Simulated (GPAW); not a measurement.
# The (100) face of rock-salt PbS (12-atom slab): surface electronic structure, part 2 of 3

Aim: the bands that angle-resolved photoemission would see on the (100) face of rock-salt PbS (12-atom slab), and the vacuum level. Spin–orbit coupling is left out of the bands unless a step names it.

GPAW 26.7.0; DFT, PBEsol, PAW datasets of GPAW, plane waves, scalar-relativistic.

So far, gap on the k-mesh (eV): step 2 (relaxation) 0.893.

### 3. Layer-resolved bands, DOS and potential

This is the main run. States are solved along the surface zone's path and weighed by where they lie along the normal, since photoemission sees the top layers.

File run.py:

```python
import json
import numpy as np
from ase import Atoms
from ase.parallel import paropen
from gpaw import GPAW, PW, FermiDirac, Mixer, MixerDif, setup_paths

setup_paths.insert(0, '.')
atoms = Atoms(['Pb', 'S', 'Pb', 'S', 'Pb', 'S', 'Pb', 'S', 'Pb', 'S', 'Pb', 'S'],
              cell=[[4.194204, 0.0, 0.0], [-4.194204, 4.194204, 0.0], [0.0, 0.0, 30.82875]],
              scaled_positions=[[1.0, 1.0, 0.73718], [1.0, 0.5, 0.736868], [1.0, 0.5, 0.647012], [1.0, 1.0, 0.647832], [1.0, 1.0, 0.5481], [1.0, 0.5, 0.5481], [1.0, 0.5, 0.4519], [1.0, 1.0, 0.4519], [1.0, 1.0, 0.352989], [1.0, 0.5, 0.352168], [1.0, 0.5, 0.262819], [1.0, 1.0, 0.263132]],
              pbc=(True, True, True))
params = dict(mode=PW(420),
              xc='PBEsol',
              kpts={'size': (10, 10, 1), 'gamma': True},
              occupations=FermiDirac(0.02),
              nbands=-17,
              maxiter=200,
              txt='gs.txt',
              mixer=Mixer(0.05, 8, 80))
atoms.calc = calc = GPAW(**params)
atoms.get_potential_energy()
ef = calc.get_fermi_level()
nk, ns = len(calc.get_ibz_k_points()), calc.get_number_of_spins()
out = dict(free=atoms.get_potential_energy(force_consistent=True), ef=ef, nel=calc.get_number_of_electrons(), cell=atoms.cell[:], frac=atoms.get_scaled_positions(wrap=False),
           eig=[[calc.get_eigenvalues(k, s) for k in range(nk)] for s in range(ns)], forces=atoms.get_forces(apply_constraint=False))
out['v'] = calc.get_electrostatic_potential().mean(axis=(0, 1))
out['site_potential'] = calc.get_atomic_electrostatic_potentials()
dos = calc.dos(shift_fermi_level=False)
e = ef + np.arange(-30, 12, 0.05)
out['e'], out['dos'] = e - ef, dos.raw_dos(e, width=0.12)
kpts = [[0.5, 0.0, 0.0], [0.45, 0.0, 0.0], [0.4, 0.0, 0.0], [0.35, 0.0, 0.0], ..., [0.035714, 0.035714, 0.0]]  # list cut here
bands = calc.fixed_density(kpts=kpts, symmetry='off', txt='bands.txt', convergence={'bands': -4})
out['band_e'] = [[bands.get_eigenvalues(k, s) for k in range(len(kpts))] for s in range(ns)]
bands.write('bands.gpw', mode='all')
with paropen('out.json', 'w') as f:
    json.dump(out, f, default=lambda a: a.tolist())
```

Started as:

```sh
$ gpaw-setup -f PBEsol Pb > setup.log
$ gpaw-setup -f PBEsol S > setup.log
$ OMP_NUM_THREADS=1 mpirun -n 4 gpaw python run.py > run.log
```

The program printed:

```text
__  _  _
 | _ |_)|_||  |
 |__||  | ||/\| - 26.7.0

units:  Angstrom and eV
cores:  4
OpenMP: True

Versions:

Paths:

Git-hashes:

OMP_NUM_THREADS: 1

Environment variables:
  GPAW_CPUPY:          False
  GPAW_DEBUG:          False
  GPAW_MPI_BACKEND:    cgpaw
  GPAW_MPI_OPTIONS:    None
  GPAW_NO_C_EXTENSION: False
  GPAW_NO_GPU_MPI:     False
  GPAW_TRACE:          False
  GPAW_USE_GPUS:       False

Input parameters:
  mode=PW(ecut=420.0),
  kpts=MonkhorstPack(size=(10, 10, 1), gamma=True),
  maxiter=200,
  mixer=Pulay(name='pulay', nmaxold=8, beta=0.05, weight=80, sigma=0.015, g_ss=None),
  nbands=-17,
  occupations=Occupations(name='fermi-dirac', width=0.02, fixmagmom=False),
  xc=XC(name='PBEsol')

Diagonalizing LCAO Hamiltonian
Converting LCAO to pw mode

         Pb
            S

         S

            Pb

         Pb
            S

         S
            Pb

         Pb

            S

         S
            Pb

Atoms  # Å, Bohr magnetons
|    | symbol |        x |        y |         z |    initial magnetic moments |
|----|--------|----------|----------|-----------|-----------------------------|
|  0 |     Pb | 0.000000 | 4.194204 | 22.726338 | ( 0.0000,  0.0000,  0.0000) |
|  1 |      S | 2.097102 | 2.097102 | 22.716719 | ( 0.0000,  0.0000,  0.0000) |
|  2 |     Pb | 2.097102 | 2.097102 | 19.946571 | ( 0.0000,  0.0000,  0.0000) |
|  3 |      S | 0.000000 | 4.194204 | 19.971851 | ( 0.0000,  0.0000,  0.0000) |
|  4 |     Pb | 0.000000 | 4.194204 | 16.897238 | ( 0.0000,  0.0000,  0.0000) |
|  5 |      S | 2.097102 | 2.097102 | 16.897238 | ( 0.0000,  0.0000,  0.0000) |
|  6 |     Pb | 2.097102 | 2.097102 | 13.931512 | ( 0.0000,  0.0000,  0.0000) |
|  7 |      S | 0.000000 | 4.194204 | 13.931512 | ( 0.0000,  0.0000,  0.0000) |
|  8 |     Pb | 0.000000 | 4.194204 | 10.882210 | ( 0.0000,  0.0000,  0.0000) |
|  9 |      S | 2.097102 | 2.097102 | 10.856899 | ( 0.0000,  0.0000,  0.0000) |
| 10 |     Pb | 2.097102 | 2.097102 |  8.102381 | ( 0.0000,  0.0000,  0.0000) |
| 11 |      S | 0.000000 | 4.194204 |  8.112031 | ( 0.0000,  0.0000,  0.0000) |

Unit cell  # Å
| periodic |         x |        y |         z |   lengths |     angles |
|----------|-----------|----------|-----------|-----------|------------|
|      yes |  4.194204 | 0.000000 |  0.000000 |  4.194204 |  90.000000 |
|      yes | -4.194204 | 4.194204 |  0.000000 |  5.931500 |  90.000000 |
|      yes |  0.000000 | 0.000000 | 30.828750 | 30.828750 | 135.000000 |

Number of symmetries: 4
Symmetry operations  # r_c * U_cc + t_c -> r_c
|   | kind |            matrix            |
|---|------|------------------------------|
| 0 |  σ   |  1, 1, 0,  0,-1, 0,  0, 0, 1 |
| 1 |  E   |  1, 0, 0,  0, 1, 0,  0, 0, 1 |
| 2 |  C2  | -1, 0, 0,  0,-1, 0,  0, 0, 1 |
| 3 |  σ   | -1,-1, 0,  0, 1, 0,  0, 0, 1 |

BZ-sampling:
  Number of BZ points: 100
  Number of IBZ points: 31

  Monkhorst-Pack size: [10, 10, 1]
  Monkhorst-Pack shift: [0.05, 0.05, 0.0]

K-points  # in reciprocal-cell coordinates
|     |                                coordinates |     weight |
|-----|--------------------------------------------|------------|
|   0 | (  0.00000000,   0.00000000,   0.00000000) | 0.01000000 |
|   1 | (  0.10000000,  -0.20000000,   0.00000000) | 0.02000000 |
|   2 | (  0.10000000,  -0.10000000,   0.00000000) | 0.04000000 |
|   3 | (  0.10000000,   0.00000000,   0.00000000) | 0.02000000 |
|   4 | (  0.20000000,  -0.40000000,   0.00000000) | 0.02000000 |
|   5 | (  0.20000000,  -0.30000000,   0.00000000) | 0.04000000 |
|   6 | (  0.20000000,  -0.20000000,   0.00000000) | 0.04000000 |
|   7 | (  0.20000000,  -0.10000000,   0.00000000) | 0.04000000 |
|   8 | (  0.20000000,   0.00000000,   0.00000000) | 0.02000000 |
|   9 | (  0.30000000,  -0.40000000,   0.00000000) | 0.04000000 |
| ... |                                            |            |
|  30 | (  0.50000000,   0.50000000,   0.00000000) | 0.02000000 |

Plane wave coefficients: 10656
Cutoff: 420.0 eV

Spin-components: 1 (collinear spins)
Bands:           77
Projectors:      66
Spin-degeneracy: 2
Datatype:        complex128

  Storage: CPU
  Wave functions: 399_755_664 bytes (99_938_916 per core)
  Projectors: 166_132_224 bytes (41_533_056 per core)

Parallelization:
  kpt:    4
  domain: 1
  band:   1

Density:
  Valence electrons: 120.0
  Components: 1
  Grid points: [ 30  30 147]
  Charge: 0.0  # |e|

Potential:
  Grid points: [ 30  30 147]

species:
  Pb:
    name:    Lead
    Z:       82.0
    valence: 14
    core:    68
    charge:  0.0  # [|e|]
    compensation charges:
      type: gauss
      rc: 0.38  # [Å]
      lmax: 2
    cutoffs:
      filter: 2.36  # [Å]
      core: 2.43  # [Å]
    projectors
    | kind |    occ | energy [eV] | rcut [Å] |
    |------|--------|-------------|----------|
    |   6s |  2.000 |     -12.024 |    1.259 |
    |   6p |  2.000 |      -3.525 |    1.275 |
    |   5d | 10.000 |     -21.194 |    1.217 |
    |    s |        |      15.187 |    1.259 |
    |    p |        |      23.686 |    1.275 |
    |    d |        |       6.017 |    1.217 |

    Using partial waves for Pb as LCAO basis

  S:
    name:    Sulfur
    Z:       16.0
    valence: 6
    core:    10
    charge:  0.0  # [|e|]
    compensation charges:
      type: gauss
      rc: 0.24  # [Å]
      lmax: 2
    cutoffs:
      filter: 1.77  # [Å]
      core: 1.66  # [Å]
    projectors
    | kind |    occ | energy [eV] | rcut [Å] |
    |------|--------|-------------|----------|
    |   3s |  2.000 |     -17.192 |    0.974 |
    |   3p |  4.000 |      -6.978 |    0.979 |
    |    s |        |      10.020 |    0.974 |
    |    p |        |      20.234 |    0.979 |
    |    d |        |       0.000 |    0.900 |

    Using partial waves for S as LCAO basis

Reference energy: -3467779.161542  # eV

eigensolver:
  PPCG
  Converge bands: occupied
  niter=2

density mixing:
  Pulay-Mixer
  Linear mixing parameters: 0.05
  Old densities: 8
  Fourier metric: weight=80, sigma=0.015

occupation numbers:
  Fermi-Dirac:
    width: 0.0200  # eV

poisson solver:
  ecut: 3360.0  # eV

xc functional:
  name: PBEsol with 2 nearest neighbor stencil

Initialization done in: 8.163 s

convergence criteria:
- Maximum [total energy] change in last 3 cyles: 0.0005 eV / valence electron
- Maximum integral of absolute [dens]ity change: 0.0001 electrons / valence electron
- Maximum integral of absolute [eigenst]ate change: 4e-08 eV^2 / valence electron
maximum number of iterations: 200

SCF iterations
|iter     |     time |      energy | eigst |  dens |
|---------|----------|-------------|-------|-------|
|iter:   1|       0s |  -59.570085 | +0.03 |       |
|iter:   2|      24s |  -59.024146 | -1.28 | -1.16 |
|iter:   3|      48s |  -57.206202 | -1.00 | -1.22 |
|iter:   4|      73s |  -57.146579 | -1.73 | -1.56 |
|iter:   5|      98s |  -57.139028 | -2.26 | -1.65 |
|iter:   6|     123s |  -57.111481c| -2.56 | -2.07 |
|iter:   7|     148s |  -57.110465c| -3.84 | -2.60 |
|iter:   8|     173s |  -57.110884c| -4.12 | -2.70 |
|iter:   9|     197s |  -57.110789c| -4.43 | -3.00 |
|iter:  10|     220s |  -57.110637c| -5.37 | -3.15 |
|iter:  11|     243s |  -57.110570c| -5.03 | -3.31 |
|iter:  12|     267s |  -57.110561c| -6.29 | -3.68 |
|iter:  13|     290s |  -57.110564c| -6.44 | -3.71 |
|iter:  14|     313s |  -57.110567c| -7.02 | -3.99 |
|iter:  15|     336s |  -57.110566c| -7.08 | -4.25c|
|iter:  16|     347s |  -57.110566c| -7.75c| -4.49c|

Converged in 16 steps
SCF loop duration: 369.752 s (23.109 s/step)
Energy contributions relative to reference atoms: (reference = -3467779.161542)

Energy contributions:
  Kinetic:          95.122328
  Coulomb:         -99.758950
  Zero:              0.229041
  External:          0.000000
  Xc:              -52.702984
  Entropy:          -0.000000
  Spinorbit:         0.000000
  ----------------------------
  Free energy:     -57.110566
  Extrapolated:    -57.110566

dipole moment: (-93.615356, -93.615334, 0.000151)  # |e|*Ang

Fermi level: 1.844
Eigenvalues  # (at kpt = [0.000, 0.000, 0.000])
| band index |      eig [eV] | occ [0-2] |
|------------|---------------|-----------|
|          0 |       -15.185 |     2.000 |
|        ... |               |           |
|         52 |        -0.797 |     2.000 |
|         53 |        -0.520 |     2.000 |
|         54 |        -0.520 |     2.000 |
|         55 |        -0.442 |     2.000 |
|         56 |        -0.442 |     2.000 |
|         57 |        -0.118 |     2.000 |
|         58 |         0.469 |     2.000 |
|         59 |         0.602 |     2.000 |
|         60 |         3.425 |     0.000 |
|         61 |         3.932 |     0.000 |
|         62 |         4.933 |     0.000 |
|         63 |         5.153 |     0.000 |
|         64 |         5.796 |     0.000 |
|         65 |         6.311 |     0.000 |
|         66 |         6.492 |     0.000 |
|         67 |         6.492 |     0.000 |
|        ... |               |           |
|         76 |         7.340 |     0.000 |

Gap: 0.893 eV
Transition (v -> c):
  (s=0, k=30, n=59, [0.50, 0.50, 0.00]) -> (s=0, k=30, n=60, [0.50, 0.50, 0.00])
No difference between direct/indirect transitions

Forces  # eV/Ang
|        x |        y |        z |
|----------|----------|----------|
|  0.00000 |  0.00000 | -0.01868 |  # Pb   0
| -0.00000 |  0.00000 | -0.00549 |  # S    1
| -0.00000 |  0.00000 |  0.00968 |  # Pb   2
|  0.00000 | -0.00000 |  0.00641 |  # S    3
|  0.00000 |  0.00000 | -0.18371 |  # Pb   4
|  0.00000 |  0.00000 | -0.27060 |  # S    5
|  0.00000 |  0.00000 |  0.18568 |  # Pb   6
| -0.00000 |  0.00000 |  0.27132 |  # S    7
|  0.00000 |  0.00000 | -0.01083 |  # Pb   8
|  0.00000 |  0.00000 | -0.00704 |  # S    9
|  0.00000 |  0.00000 |  0.01809 |  # Pb  10
|  0.00000 |  0.00000 |  0.00541 |  # S   11

Force computation time: 2.081  # s

timing:  # [seconds]
  Total:  2416.551  # ━━━━━━━━━━━━━━━━━━━━━━━━━━━━━━━━━━━━━━━━━━━━━━━━━━━━━━━
  Init:      7.726  #
  SCF:     369.752  # ━━━━━━━━╸
  Forces:    2.081  #

Max RSS: 686.438  # MiB
```

Wall time 40 min (4 MPI ranks of Arm Neoverse V1, shared host).

This step gave:

```yaml
free_energy: -57.1106 eV
fermi_energy: 1.844 eV
gap_on_the_k_mesh: 0.8925 eV
```

A(k,E), total over k along the path and E. Zero: valence-band maximum.

Values in eV⁻¹, 12 rows by 16 columns, each cell a mean:
```
1.7 2.3 4.9 2.3 1.8 2.6 6.2 5.9 4.2 2.1 2.7 5.0 2.2 1.8 3.1 6.5
0.2 0.6 1.8 0.9 0.6 1.3 4.0 4.9 2.1 0.7 1.1 2.3 0.9 0.6 1.7 4.3
0.2 0.2 0.5 0.3 0.2 0.3 1.8 2.4 0.4 0.2 0.3 0.5 0.3 0.2 0.4 2.2
0.4 0.7 2.6 1.1 0.6 1.4 4.5 5.6 1.5 0.6 0.7 2.6 1.0 0.6 1.8 4.9
2.1 2.8 4.4 4.0 2.7 4.4 4.9 3.8 4.4 2.7 3.2 4.5 3.8 2.8 4.6 4.8
2.3 3.8 4.1 6.5 7.0 7.4 6.6 6.3 4.9 4.2 5.2 5.1 6.8 7.0 7.5 6.3
4.2 5.7 4.0 4.6 6.4 4.9 2.8 3.2 6.0 6.5 6.1 3.9 5.0 6.4 4.3 2.9
5.2 4.4 3.7 3.2 2.6 1.6 1.3 1.2 3.0 4.1 4.8 3.7 2.8 2.5 1.6 1.3
4.8 3.1 1.6 1.3 1.3 1.1 0.3 0.2 0.8 2.5 0.7 0.7 1.3 1.3 1.0 0.2
1.8 0.5 0.2 0.4 0.6 0.3 0.1 0.1 0.2 0.3 0.2 0.2 0.4 0.6 0.2 0.1
0.5 0.2 0.3 1.7 2.3 1.0 0.1 0.1 0.1 0.2 0.1 0.3 1.7 2.2 0.7 0.1
3.6 1.8 2.0 2.9 3.5 2.3 0.4 0.0 0.5 1.3 0.5 1.7 3.0 3.4 2.0 0.2
```
Columns: k along the path (Å⁻¹) from 0 to 4.23 (not evenly spaced); rows upwards: E (eV) from -7.29 to 2.67.

A(k,E), top over k along the path and E. Zero: valence-band maximum.

Values in eV⁻¹, 12 rows by 16 columns, each cell a mean:
```
0.32 0.42 0.91 0.49 0.45 0.52 1.01 0.83 0.76 0.39 0.48 0.96 0.49 0.45 0.60 1.01
0.03 0.12 0.29 0.18 0.12 0.24 0.73 0.96 0.32 0.13 0.18 0.34 0.18 0.13 0.29 0.80
0.03 0.04 0.08 0.05 0.04 0.06 0.27 0.32 0.07 0.04 0.05 0.09 0.05 0.04 0.07 0.31
0.07 0.13 0.55 0.20 0.11 0.24 0.81 0.99 0.28 0.11 0.13 0.54 0.19 0.12 0.32 0.87
0.44 0.55 0.75 0.83 0.53 0.94 1.07 0.87 0.87 0.52 0.63 0.79 0.78 0.56 1.00 1.06
0.42 0.72 0.63 1.08 1.38 1.22 0.88 0.85 0.90 0.86 1.02 0.85 1.18 1.37 1.18 0.82
0.62 0.89 0.74 0.70 0.87 0.63 0.37 0.44 0.87 0.96 0.91 0.65 0.72 0.86 0.56 0.39
0.99 0.67 0.52 0.45 0.38 0.26 0.15 0.12 0.37 0.61 0.61 0.47 0.40 0.37 0.24 0.13
0.67 0.39 0.18 0.15 0.17 0.12 0.03 0.02 0.09 0.31 0.09 0.08 0.15 0.16 0.11 0.03
0.21 0.07 0.03 0.06 0.10 0.04 0.02 0.01 0.02 0.05 0.03 0.03 0.06 0.09 0.03 0.01
0.07 0.04 0.06 0.32 0.43 0.17 0.01 0.01 0.02 0.03 0.02 0.04 0.32 0.42 0.12 0.01
0.60 0.33 0.39 0.43 0.50 0.40 0.07 0.01 0.10 0.24 0.08 0.31 0.44 0.49 0.36 0.04
```
Columns: k along the path (Å⁻¹) from 0 to 4.23 (not evenly spaced); rows upwards: E (eV) from -7.29 to 2.67.

[end of part 2 of 3]

[Logs are printed without paths, hosts, clocks, repeated set-up lines and the standing remarks that a program may print on its own settings, such as how far it seeks lower states.]

[Hosts, paths, dates, database ids (printed as entryN), source tags and the programs' standing remarks are cut or masked in the printed files.]

[Maps of the electrostatic potential energy from the unnamed code leave out the sawtooth potential of an applied field or a dipole correction, so their vacuum need not be flat; work functions include it.]
